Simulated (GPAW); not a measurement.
# Monolayer T-PtS2: surface electronic structure, part 2 of 3

How far below the vacuum do the levels of monolayer T-PtS2 lie, and where along the normal do they sit? Spin–orbit coupling is left out of the bands unless a step names it.

GPAW 26.7.0; DFT, PBEsol, PAW datasets of GPAW, plane waves, scalar-relativistic.

So far, gap on the k-mesh (eV): step 2 (relaxing the atoms) 2.03.

**3. Bands by layer**

The main run: bands along the zone's path, the DOS and the planar potential.

File run.py:

```python
import json
import numpy as np
from ase import Atoms
from ase.parallel import paropen
from gpaw import GPAW, PW, FermiDirac, Mixer, MixerDif, setup_paths

setup_paths.insert(0, '.')
atoms = Atoms(['S', 'Pt', 'S'],
              cell=[[3.5432, 0.0, 0.0], [-1.7716, 3.068501, 0.0], [0.0, 0.0, 17.287615]],
              scaled_positions=[[0.333332, 0.666664, 0.570183], [-0.0, -0.0, 0.5], [0.666668, 0.333336, 0.429817]],
              pbc=(True, True, True))
params = dict(mode=PW(420),
              xc='PBEsol',
              kpts={'size': (12, 12, 1), 'gamma': True},
              occupations=FermiDirac(0.02),
              nbands=-8,
              maxiter=200,
              txt='gs.txt',
              mixer=Mixer(0.05, 8, 80))
atoms.calc = calc = GPAW(**params)
atoms.get_potential_energy()
ef = calc.get_fermi_level()
nk, ns = len(calc.get_ibz_k_points()), calc.get_number_of_spins()
out = dict(free=atoms.get_potential_energy(force_consistent=True), ef=ef, nel=calc.get_number_of_electrons(), cell=atoms.cell[:], frac=atoms.get_scaled_positions(wrap=False),
           eig=[[calc.get_eigenvalues(k, s) for k in range(nk)] for s in range(ns)], forces=atoms.get_forces(apply_constraint=False))
out['v'] = calc.get_electrostatic_potential().mean(axis=(0, 1))
out['site_potential'] = calc.get_atomic_electrostatic_potentials()
dos = calc.dos(shift_fermi_level=False)
e = ef + np.arange(-30, 12, 0.05)
out['e'], out['dos'] = e - ef, dos.raw_dos(e, width=0.12)
kpts = [[0.333333, 0.333333, 0.0], [0.316667, 0.316667, 0.0], [0.3, 0.3, 0.0], [0.283333, 0.283333, 0.0], ..., [0.35, 0.3, 0.0]]  # list cut here
bands = calc.fixed_density(kpts=kpts, symmetry='off', txt='bands.txt', convergence={'bands': -2})
out['band_e'] = [[bands.get_eigenvalues(k, s) for k in range(len(kpts))] for s in range(ns)]
bands.write('bands.gpw', mode='all')
with paropen('out.json', 'w') as f:
    json.dump(out, f, default=lambda a: a.tolist())
```

Started as:

```
gpaw-setup -f PBEsol S > setup.log
gpaw-setup -f PBEsol Pt > setup.log
OMP_NUM_THREADS=1 mpirun -n 4 gpaw python run.py > run.log
```

Numbers of over 12 decimals in the logs are rounded to 6 here.

Output:

```text
__  _  _
 | _ |_)|_||  |
 |__||  | ||/\| - 26.7.0

units:  Angstrom and eV
cores:  4
OpenMP: True

Versions:

Paths:

Git-hashes:

OMP_NUM_THREADS: 1

Environment variables:
  GPAW_CPUPY:          False
  GPAW_DEBUG:          False
  GPAW_MPI_BACKEND:    cgpaw
  GPAW_MPI_OPTIONS:    None
  GPAW_NO_C_EXTENSION: False
  GPAW_NO_GPU_MPI:     False
  GPAW_TRACE:          False
  GPAW_USE_GPUS:       False

Input parameters:
  mode=PW(ecut=420.0),
  kpts=MonkhorstPack(size=(12, 12, 1), gamma=True),
  maxiter=200,
  mixer=Pulay(name='pulay', nmaxold=8, beta=0.05, weight=80, sigma=0.015, g_ss=None),
  nbands=-8,
  occupations=Occupations(name='fermi-dirac', width=0.02, fixmagmom=False),
  xc=XC(name='PBEsol')

Diagonalizing LCAO Hamiltonian
Converting LCAO to pw mode

         S

       Pt
            S

Atoms  # Å, Bohr magnetons
|   | symbol |        x |        y |        z |    initial magnetic moments |
|---|--------|----------|----------|----------|-----------------------------|
| 0 |      S | 0.000000 | 2.045659 | 9.857104 | ( 0.0000,  0.0000,  0.0000) |
| 1 |     Pt | 0.000000 | 0.000000 | 8.643807 | ( 0.0000,  0.0000,  0.0000) |
| 2 |      S | 1.771600 | 1.022842 | 7.430511 | ( 0.0000,  0.0000,  0.0000) |

Unit cell  # Å
| periodic |         x |        y |         z |   lengths |     angles |
|----------|-----------|----------|-----------|-----------|------------|
|      yes |  3.543200 | 0.000000 |  0.000000 |  3.543200 |  90.000000 |
|      yes | -1.771600 | 3.068501 |  0.000000 |  3.543200 |  90.000000 |
|      yes |  0.000000 | 0.000000 | 17.287615 | 17.287615 | 120.000002 |

Number of symmetries: 4
Symmetry operations  # r_c * U_cc + t_c -> r_c
|   | kind |            matrix            |
|---|------|------------------------------|
| 0 |  E   |  1, 0, 0,  0, 1, 0,  0, 0, 1 |
| 1 |  C2  |  1, 0, 0, -1,-1, 0,  0, 0,-1 |
| 2 |  σ   | -1, 0, 0,  1, 1, 0,  0, 0, 1 |
| 3 |  i   | -1, 0, 0,  0,-1, 0,  0, 0,-1 |

BZ-sampling:
  Number of BZ points: 144
  Number of IBZ points: 43

  Monkhorst-Pack size: [12, 12, 1]
  Monkhorst-Pack shift: [0.041667, 0.041667, 0.0]

K-points  # in reciprocal-cell coordinates
|     |                                coordinates |     weight |
|-----|--------------------------------------------|------------|
|   0 | ( -0.00000000,  -0.00000000,   0.00000000) | 0.00694444 |
|   1 | ( -0.00000000,   0.08333333,   0.00000000) | 0.01388889 |
|   2 | ( -0.00000000,   0.16666667,   0.00000000) | 0.01388889 |
|   3 | ( -0.00000000,   0.25000000,   0.00000000) | 0.01388889 |
|   4 | ( -0.00000000,   0.33333333,   0.00000000) | 0.01388889 |
|   5 | ( -0.00000000,   0.41666667,   0.00000000) | 0.01388889 |
|   6 | ( -0.00000000,   0.50000000,   0.00000000) | 0.00694444 |
|   7 | (  0.08333333,  -0.00000000,   0.00000000) | 0.02777778 |
|   8 | (  0.08333333,   0.08333333,   0.00000000) | 0.02777778 |
|   9 | (  0.08333333,   0.16666667,   0.00000000) | 0.02777778 |
| ... |                                            |            |
|  42 | (  0.50000000,   0.50000000,   0.00000000) | 0.01388889 |

Plane wave coefficients: 3701
Cutoff: 420.0 eV

Spin-components: 1 (collinear spins)
Bands:           22
Projectors:      16
Spin-degeneracy: 2
Datatype:        complex128

  Storage: CPU
  Wave functions: 55_079_904 bytes (13_769_976 per core)
  Projectors: 57_583_536 bytes (14_395_884 per core)

Parallelization:
  kpt:    4
  domain: 1
  band:   1

Density:
  Valence electrons: 28.0
  Components: 1
  Grid points: [18 18 84]
  Charge: 0.0  # |e|

Potential:
  Grid points: [18 18 84]

species:
  S:
    name:    Sulfur
    Z:       16.0
    valence: 6
    core:    10
    charge:  0.0  # [|e|]
    compensation charges:
      type: gauss
      rc: 0.24  # [Å]
      lmax: 2
    cutoffs:
      filter: 1.77  # [Å]
      core: 1.66  # [Å]
    projectors
    | kind |    occ | energy [eV] | rcut [Å] |
    |------|--------|-------------|----------|
    |   3s |  2.000 |     -17.192 |    0.974 |
    |   3p |  4.000 |      -6.978 |    0.979 |
    |    s |        |      10.020 |    0.974 |
    |    p |        |      20.234 |    0.979 |
    |    d |        |       0.000 |    0.900 |

    Using partial waves for S as LCAO basis

  Pt:
    name:    Platinum
    Z:       78.0
    valence: 16
    core:    62
    charge:  0.0  # [|e|]
    compensation charges:
      type: gauss
      rc: 0.41  # [Å]
      lmax: 2
    cutoffs:
      filter: 2.26  # [Å]
      core: 2.26  # [Å]
    projectors
    | kind |    occ | energy [eV] | rcut [Å] |
    |------|--------|-------------|----------|
    |   6s |  1.000 |      -5.666 |    1.307 |
    |   5p |  6.000 |     -56.073 |    1.371 |
    |   6p |  0.000 |      -0.783 |    1.371 |
    |   5d |  9.000 |      -6.179 |    1.307 |
    |    s |        |      21.545 |    1.307 |
    |    d |        |      21.032 |    1.307 |

    Using partial waves for Pt as LCAO basis

Reference energy: -521915.989661  # eV

eigensolver:
  PPCG
  Converge bands: occupied
  niter=2

density mixing:
  Pulay-Mixer
  Linear mixing parameters: 0.05
  Old densities: 8
  Fourier metric: weight=80, sigma=0.015

occupation numbers:
  Fermi-Dirac:
    width: 0.0200  # eV

poisson solver:
  ecut: 3360.0  # eV

xc functional:
  name: PBEsol with 2 nearest neighbor stencil

Initialization done in: 1.444 s

convergence criteria:
- Maximum [total energy] change in last 3 cyles: 0.0005 eV / valence electron
- Maximum integral of absolute [dens]ity change: 0.0001 electrons / valence electron
- Maximum integral of absolute [eigenst]ate change: 4e-08 eV^2 / valence electron
maximum number of iterations: 200

SCF iterations
|iter     |     time |      energy | eigst |  dens |
|---------|----------|-------------|-------|-------|
|iter:   1|       0s |  -18.657352 | +0.32 |       |
|iter:   2|       0s |  -18.142254 | -1.23 | -1.06 |
|iter:   3|       1s |  -17.267488 | -0.97 | -1.13 |
|iter:   4|       1s |  -17.220598 | -2.34 | -1.46 |
|iter:   5|       2s |  -17.159024 | -2.52 | -1.52 |
|iter:   6|       3s |  -17.159275 | -2.47 | -1.97 |
|iter:   7|       3s |  -17.145249 | -2.92 | -2.05 |
|iter:   8|       4s |  -17.145365 | -4.25 | -2.87 |
|iter:   9|       4s |  -17.145409c| -4.53 | -3.01 |
|iter:  10|       5s |  -17.145418c| -5.32 | -3.55 |
|iter:  11|       6s |  -17.145445c| -5.24 | -3.60 |
|iter:  12|       6s |  -17.145445c| -6.05 | -4.04c|
|iter:  13|       7s |  -17.145444c| -6.73 | -4.37c|
|iter:  14|       7s |  -17.145447c| -6.28 | -4.35c|
|iter:  15|       8s |  -17.145447c| -7.13 | -5.25c|
|iter:  16|       8s |  -17.145447c| -7.50c| -5.32c|

Converged in 16 steps
SCF loop duration: 9.211 s (0.576 s/step)
Energy contributions relative to reference atoms: (reference = -521915.989661)

Energy contributions:
  Kinetic:          -1.517437
  Coulomb:          -1.562003
  Zero:             -0.430926
  External:          0.000000
  Xc:              -13.635081
  Entropy:          -0.000000
  Spinorbit:         0.000000
  ----------------------------
  Free energy:     -17.145447
  Extrapolated:    -17.145447

dipole moment: (-6.148451, -10.649429, 0.000006)  # |e|*Ang

Fermi level: -1.672
Eigenvalues  # (at kpt = [-0.000, -0.000, 0.000])
| band index |      eig [eV] | occ [0-2] |
|------------|---------------|-----------|
|          0 |       -55.560 |     2.000 |
|        ... |               |           |
|          6 |        -8.369 |     2.000 |
|          7 |        -7.946 |     2.000 |
|          8 |        -5.625 |     2.000 |
|          9 |        -5.624 |     2.000 |
|         10 |        -3.394 |     2.000 |
|         11 |        -3.314 |     2.000 |
|         12 |        -2.888 |     2.000 |
|         13 |        -2.888 |     2.000 |
|         14 |         0.679 |     0.000 |
|         15 |         0.679 |     0.000 |
|         16 |         2.883 |     0.000 |
|         17 |         3.105 |     0.000 |
|         18 |         3.705 |     0.000 |
|         19 |         3.973 |     0.000 |
|         20 |         5.266 |     0.000 |
|         21 |         5.764 |     0.000 |

Gap: 1.752 eV
Transition (v -> c):
  (s=0, k=16, n=13, [0.17, 0.17, 0.00]) -> (s=0, k=21, n=14, [0.25, -0.00, 0.00])
Direct/indirect transitions are different
Direct gap: 1.910 eV
Transition at: (s=0, k=21, n=13, [0.25, -0.00, 0.00])

Forces  # eV/Ang
|       x |        y |        z |
|---------|----------|----------|
| 0.00000 | -0.00002 |  0.00754 |  # S    0
| 0.00000 |  0.00000 |  0.00000 |  # Pt   1
| 0.00000 |  0.00002 | -0.00754 |  # S    2

Force computation time: 0.040  # s
```

It took 26 s on 4 MPI ranks of AMD EPYC 9R45, shared host; 1.7 min of CPU time.

Numbers from this step:

| Item | Value |
| --- | --- |
| Fermi energy | -1.672 eV |
| gap on the k-mesh | 1.752 eV |
| ionisation potential, upper face | 6.350 eV |
| upper vacuum level less the lowest empty level (Kohn–Sham affinity) | 4.598 eV |
| ionisation potential, lower face | 6.350 eV |

A(k,E), total over k along the path and E. Zero: valence-band maximum.

Ten even steps from '_' (0.01 eV⁻¹) to '@' (3.42 eV⁻¹), each cell a mean:
```
______________::++==++******++++**++::______..::....::::____
________________..--++******++--....::--::::::::::::..______
____________________..::::::..__________..........__________
____________________________________________________________
________________________..__________________________________
__________________..--++**++--::..........::::--::..________
..::::----::....--====::....------------========++++==--::..
++++------++++++--::__________::--::::--::..______..::==++++
__..............________________..::..______________________
____________________________________________________________
______....::----==----::::::--------..______________________
::------::--++########%%%%%%######%%##==--..________..::::::
++==--::--++--......--++++++--......--**++==--::::++++++++++
....::====::....::--::..__..::--::....::==****##**--::......
==++**++--------::..__________....::----==++##@@%%****++++==
==--::......____..::--++++++==::......::--==--::--==------==
****++--::::::==**++==::::::==++++------::::::..::--++******
::::--++****++==....__________..::----------++****++==--::::
..::--========--::......____....::--========--::::::::--::..
%%**++==++****++++++++++==++++++++++++++==------------==**%%
::------::::::::--==++******++++==--::----::..__....::----::
__________________________________________::--------::..____
```
Columns: k along the path (Å⁻¹) from 0 to 2.80; rows upwards: E (eV) from -6.77 to 6.63.

A(k,E), top over k along the path and E. Zero: valence-band maximum.

Values in eV⁻¹, 12 rows by 16 columns, each cell a mean:
```
0.002 0.025 0.025 0.048 0.351 0.430 0.396 0.426 0.430 0.240 0.082 0.070 0.109 0.099 0.076 0.010
0.003 0.005 0.005 0.006 0.025 0.079 0.179 0.126 0.042 0.020 0.035 0.069 0.068 0.029 0.008 0.003
0.007 0.008 0.008 0.007 0.014 0.029 0.062 0.043 0.020 0.014 0.014 0.021 0.027 0.018 0.010 0.007
0.084 0.087 0.080 0.066 0.082 0.106 0.082 0.098 0.086 0.066 0.095 0.138 0.139 0.144 0.119 0.086
0.098 0.088 0.087 0.091 0.062 0.021 0.013 0.015 0.049 0.085 0.067 0.020 0.013 0.017 0.055 0.096
0.019 0.027 0.056 0.087 0.102 0.070 0.038 0.052 0.089 0.075 0.030 0.012 0.009 0.010 0.015 0.018
0.154 0.123 0.129 0.177 0.182 0.212 0.272 0.241 0.188 0.194 0.177 0.106 0.044 0.078 0.140 0.156
0.058 0.110 0.101 0.048 0.054 0.057 0.034 0.046 0.060 0.053 0.087 0.160 0.201 0.141 0.078 0.055
0.094 0.047 0.025 0.022 0.022 0.019 0.014 0.016 0.020 0.024 0.035 0.045 0.044 0.077 0.085 0.097
0.122 0.128 0.111 0.076 0.036 0.013 0.010 0.011 0.023 0.052 0.081 0.099 0.116 0.115 0.125 0.121
0.058 0.059 0.079 0.098 0.106 0.098 0.091 0.094 0.102 0.099 0.074 0.045 0.027 0.028 0.038 0.057
0.017 0.021 0.016 0.016 0.022 0.023 0.023 0.023 0.023 0.021 0.026 0.029 0.026 0.027 0.026 0.018
```
Columns: k along the path (Å⁻¹) from 0 to 2.80; rows upwards: E (eV) from -6.77 to 6.63.

A(k,E), middle over k along the path and E. Zero: valence-band maximum.

Values in eV⁻¹, 12 rows by 16 columns, each cell a mean:
```
0.01 0.06 0.06 0.02 0.06 0.17 0.21 0.21 0.15 0.18 0.15 0.11 0.15 0.17 0.15 0.02
0.01 0.01 0.01 0.01 0.01 0.03 0.08 0.05 0.02 0.02 0.06 0.12 0.12 0.05 0.02 0.01
0.02 0.02 0.02 0.01 0.02 0.04 0.08 0.06 0.03 0.02 0.03 0.04 0.05 0.04 0.02 0.02
0.17 0.20 0.19 0.13 0.14 0.18 0.12 0.16 0.15 0.11 0.17 0.27 0.27 0.28 0.24 0.17
0.19 0.15 0.14 0.18 0.13 0.04 0.02 0.03 0.09 0.19 0.15 0.05 0.03 0.04 0.10 0.19
0.06 0.07 0.11 0.15 0.18 0.12 0.07 0.09 0.16 0.14 0.07 0.03 0.03 0.03 0.04 0.06
0.53 0.35 0.32 0.40 0.34 0.34 0.39 0.37 0.33 0.40 0.44 0.26 0.12 0.23 0.42 0.53
0.22 0.54 0.59 0.30 0.19 0.12 0.09 0.11 0.15 0.19 0.32 0.67 1.01 0.74 0.37 0.21
0.60 0.40 0.22 0.16 0.26 0.59 0.71 0.67 0.44 0.33 0.40 0.48 0.54 0.62 0.56 0.61
0.49 0.50 0.48 0.48 0.40 0.19 0.14 0.15 0.28 0.36 0.35 0.36 0.39 0.43 0.53 0.48
0.56 0.52 0.63 0.74 0.74 0.65 0.58 0.61 0.70 0.74 0.58 0.36 0.28 0.27 0.33 0.54
0.15 0.19 0.14 0.14 0.25 0.41 0.50 0.47 0.33 0.21 0.23 0.27 0.25 0.25 0.25 0.16
```
Columns: k along the path (Å⁻¹) from 0 to 2.80; rows upwards: E (eV) from -6.77 to 6.63.

Peaks of A(k,E) at the labelled points: for each region the eleven nearest the zero at most, each over 6 % of that point's highest, and the highest may be left out; weight and spread sum the levels within three half widths or 0.3 eV, so near peaks share levels. Peaks of the spectral function, the first 40 of 58 rows:

| point | weight on | E (eV) | A (1/eV) | weight near the peak | rms spread of levels (eV) |
| --- | --- | --- | --- | --- | --- |
| K | total | -5.39 | 4.221 | 3 | 0.082 |
| K | total | -3.53 | 3.366 | 2 | 0 |
| K | total | -2.57 | 2.365 | 2 | 0.143 |
| K | total | -2.37 | 2.333 | 2 | 0.143 |
| K | total | -0.77 | 3.268 | 2 | 0 |
| K | total | 2.15 | 3.211 | 2 | 0 |
| K | top | -5.39 | 0.118 | 0.082 | 0.082 |
| K | top | -3.53 | 0.363 | 0.224 | 0 |
| K | top | -2.33 | 0.126 | 0.075 | 0.097 |
| K | top | -0.77 | 0.356 | 0.22 | 0 |
| K | top | 2.15 | 0.362 | 0.226 | 0 |
| K | middle | -5.37 | 1.207 | 0.85 | 0.081 |
| K | middle | -3.53 | 1.386 | 0.833 | 0 |
| K | middle | -2.61 | 0.949 | 0.589 | 0.09 |
| K | middle | -0.77 | 1.247 | 0.768 | 0 |
| K | middle | 2.15 | 0.69 | 0.427 | 0 |
| Γ | total | -5.75 | 3.501 | 3 | 0.199 |
| Γ | total | -5.39 | 2.247 | 3 | 0.199 |
| Γ | total | -3.03 | 3.255 | 2 | 0 |
| Γ | total | -0.73 | 3.613 | 4 | 0.235 |
| Γ | total | -0.29 | 3.733 | 4 | 0.235 |
| Γ | total | 3.29 | 3.237 | 2 | 0 |
| Γ | total | 5.63 | 2.657 | 2 | 0.111 |
| Γ | total | 6.35 | 2.467 | 2 | 0.134 |
| Γ | top | -5.35 | 0.203 | 0.141 | 0.139 |
| Γ | top | -0.75 | 0.525 | 0.415 | 0.191 |
| Γ | top | 3.29 | 0.252 | 0.152 | 0 |
| Γ | top | 5.53 | 0.611 | 0.451 | 0.107 |
| Γ | top | 6.31 | 0.499 | 0.312 | 0.098 |
| Γ | middle | -5.77 | 1.682 | 1.356 | 0.189 |
| Γ | middle | -3.03 | 1.649 | 1.025 | 0 |
| Γ | middle | -0.73 | 0.644 | 0.573 | 0.216 |
| Γ | middle | -0.31 | 0.439 | 0.573 | 0.216 |
| Γ | middle | 3.29 | 0.382 | 0.235 | 0 |
| Γ | middle | 5.69 | 0.401 | 0.284 | 0.099 |
| Γ | middle | 6.55 | 0.149 | 0.099 | 0.126 |
| M | total | -6.55 | 1.661 | 1 | 0 |
| M | total | -5.15 | 1.761 | 1 | 0 |
| M | total | -4.05 | 2.549 | 2 | 0.114 |
| M | total | -2.21 | 4.522 | 4 | 0.217 |

From the valence-band maximum. Planar mean, electrostatic potential against z:

| z (Å) | planar mean, electrostatic potential (eV) |
| --- | --- |
| 0.0 | 6.35 |
| 0.5 | 6.35 |
| 1.0 | 6.35 |
| 1.5 | 6.35 |
| 2.0 | 6.35 |
| 2.5 | 6.35 |
| 3.0 | 6.35 |
| 3.5 | 6.35 |
| 4.0 | 6.35 |
| 4.5 | 6.34 |
| 5.0 | 6.33 |
| 5.5 | 6.24 |
| 6.0 | 5.85 |
| 6.5 | 3.99 |
| 7.0 | -3.78 |
| 7.5 | -14.4 |
| 8.0 | -8.36 |
| 8.5 | -14.9 |
| 9.0 | -11.7 |
| 9.5 | -9.75 |
| 10.0 | -12.2 |
| 10.5 | 0.755 |
| 11.0 | 5.13 |
| 11.5 | 6.09 |
| 12.0 | 6.29 |
| 12.5 | 6.34 |
| 13.0 | 6.35 |
| 13.5 | 6.35 |
| 14.0 | 6.35 |
| 14.5 | 6.35 |
| 15.0 | 6.35 |
| 15.5 | 6.35 |
| 16.0 | 6.35 |
| 16.5 | 6.35 |
| 17.0 | 6.35 |

The DOS has structure finer than the step of the table below, so its rows give means over 1 eV, whole bins alone (the curve runs from -15.4 to 7.38 eV). Peaks (eV: height): -12.1: 6.82, -5.6: 4.64, -5.3: 6.33, -3.8: 5.43, -2.2: 7.24, -0.1: 4.91, 2.7: 4.26.

The DOS by E, zero at the valence-band maximum; means over each step:

| E (eV) | DOS (states/eV/cell) |
| --- | --- |
| -14 | 0.440 |
| -13 | 1.03 |
| -12 | 2.53 |
| -11 | 0 |
| -10 | 0 |
| -9 | 0 |
| -8 | 0 |
| -7 | 0.0651 |
| -6 | 2.13 |
| -5 | 3.35 |
| -4 | 3.03 |
| -3 | 1.50 |
| -2 | 3.03 |
| -1 | 2.71 |
| 0 | 2.19 |
| 1 | 6.4e-4 |
| 2 | 2.02 |
| 3 | 1.98 |
| 4 | 3.6e-4 |
| 5 | 0.0643 |
| 6 | 1.61 |

Electrostatic potential energy averaged over the atom's compensation charge by atom:

| atom | electrostatic potential energy averaged over the atom's compensation charge (eV) |
| --- | --- |
| S1 | -190 |
| Pt2 | -95 |
| S3 | -190 |

States with weight above 0.08 nearest the zero at K of the zone, within the window kept, -6.5 to 6.9 eV (levels that the program groups as degenerate share a row):

| E (eV) | weight, total | weight, top | weight, middle |
| --- | --- | --- | --- |
| -5.52 | 1.00 | 0.03 | 0.27 |
| -5.35 | 2.00 | 0.05 | 0.58 |
| -3.54 | 2.00 | 0.22 | 0.83 |
| -2.61 | 1.00 | 0.01 | 0.52 |
| -2.33 | 1.00 | 0.07 | 0.07 |
| -0.77 | 2.00 | 0.22 | 0.77 |
| 2.15 | 2.00 | 0.23 | 0.43 |

States with weight above 0.08 nearest the zero at Γ of the zone, within the window kept, -6.5 to 6.9 eV (levels that the program groups as degenerate share a row):

| E (eV) | weight, total | weight, top | weight, middle |
| --- | --- | --- | --- |
| -5.77 | 2.00 | 0.02 | 0.98 |
| -5.34 | 1.00 | 0.12 | 0.37 |
| -3.02 | 2.00 | 0.01 | 1.02 |
| -0.79 | 1.00 | 0.14 | 0.10 |
| -0.71 | 1.00 | 0.18 | 0.27 |
| -0.28 | 2.00 | 0.09 | 0.20 |
| 3.28 | 2.00 | 0.15 | 0.23 |
| 5.49 | 1.00 | 0.28 | 0.08 |
| 5.71 | 1.00 | 0.17 | 0.21 |
| 6.31 | 1.00 | 0.26 | 0.03 |

States with weight above 0.08 nearest the zero at M of the zone, within the window kept, -6.5 to 6.9 eV (levels that the program groups as degenerate share a row):

| E (eV) | weight, total | weight, top | weight, middle |
| --- | --- | --- | --- |
| -5.14 | 1.00 | 0.01 | 0.31 |
| -4.16 | 1.00 | 0.08 | 0.30 |
| -3.93 | 1.00 | 0.08 | 0.18 |
| -2.31 | 1.00 | 0.00 | 0.77 |
| -2.23 | 1.00 | 0.04 | 0.52 |
| -2.11 | 1.00 | 0.03 | 0.20 |
| -1.75 | 1.00 | 0.09 | 0.37 |
| -1.43 | 1.00 | 0.16 | 0.21 |
| 2.86 | 1.00 | 0.12 | 0.29 |
| 3.05 | 1.00 | 0.08 | 0.10 |

The largest force component on a free atom is 0.008 eV/Å, so the atoms are at rest for these settings too.

(Continued in part 3 of 3.)

[Logs are printed without paths, hosts, clocks, repeated set-up lines and the standing remarks that a program may print on its own settings, such as how far it seeks lower states.]

[Hosts, paths, dates, database ids (printed as entryN), source tags and the programs' standing remarks are cut or masked in the printed files.]

[Maps of the electrostatic potential energy from the unnamed code leave out the sawtooth potential of an applied field or a dipole correction, so their vacuum need not be flat; work functions include it.]
